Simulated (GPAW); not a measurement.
Entries from a set of simulations; values are calculated unless marked as measured.

```xyz
3
Lattice="0.000 4.076 4.076 4.076 0.000 4.076 4.076 4.076 0.000" Properties=species:S:1:pos:R:3 pbc="T T T" subject="Quasiparticle gap of K2Te (Fm-3m) in GPAW" method="DFT, LDA, plane waves, PAW (and 1 further level or step)" program="GPAW 26.7.0" settings_of_one_run="cutoff 450 eV, GPAW PAW setups 1.2.1 data release, 2×2×2 k-mesh, nbands 171" cost="3 runs, 37 s in all on 4 MPI ranks of Arm Neoverse V2, shared host (the runs of this entry)" notes="The database entry behind the starting cell differs from later determinations by our own check (0.1 to 0.3 % short, probably kX units). The cell and positions come from the Crystallography Open Database and are kept as given unless a step says otherwise. Limits: no spin-orbit coupling. Bands and cutoff are finite, so the gap is not at the basis limit. The miss can reach some tenths of an eV and take either sign; the mesh is an error of its own. The 2×2×2 mesh is coarse for this cell, which bears on the long-range parts of exchange and screening." lda_gap="1.97 eV, indirect" g0w0_gap_on_the_mesh="3.43 eV" gw_settings="2×2×2 mesh, 161 bands, screening to 65 eV, Godby-Needs plasmon pole" known_limits="not at the basis limit; no spin-orbit coupling; coarse k mesh"
K     2.038    2.038    2.038
K     6.114    6.114    6.114
Te    0.000    0.000    0.000
```

[Paths, hosts, dates, memory and timing lines, banners, echoed tables and standing remarks are left out of the program output.]

[Logs are printed without paths, hosts, clocks, repeated set-up lines and the standing remarks that a program may print on its own settings, such as how far it seeks lower states.]

[Runs of the session that timed out or met a known fault of the program may be left out.]

[Hosts, paths, dates, database ids (printed as entryN), source tags and the programs' standing remarks are cut or masked in the printed files.]
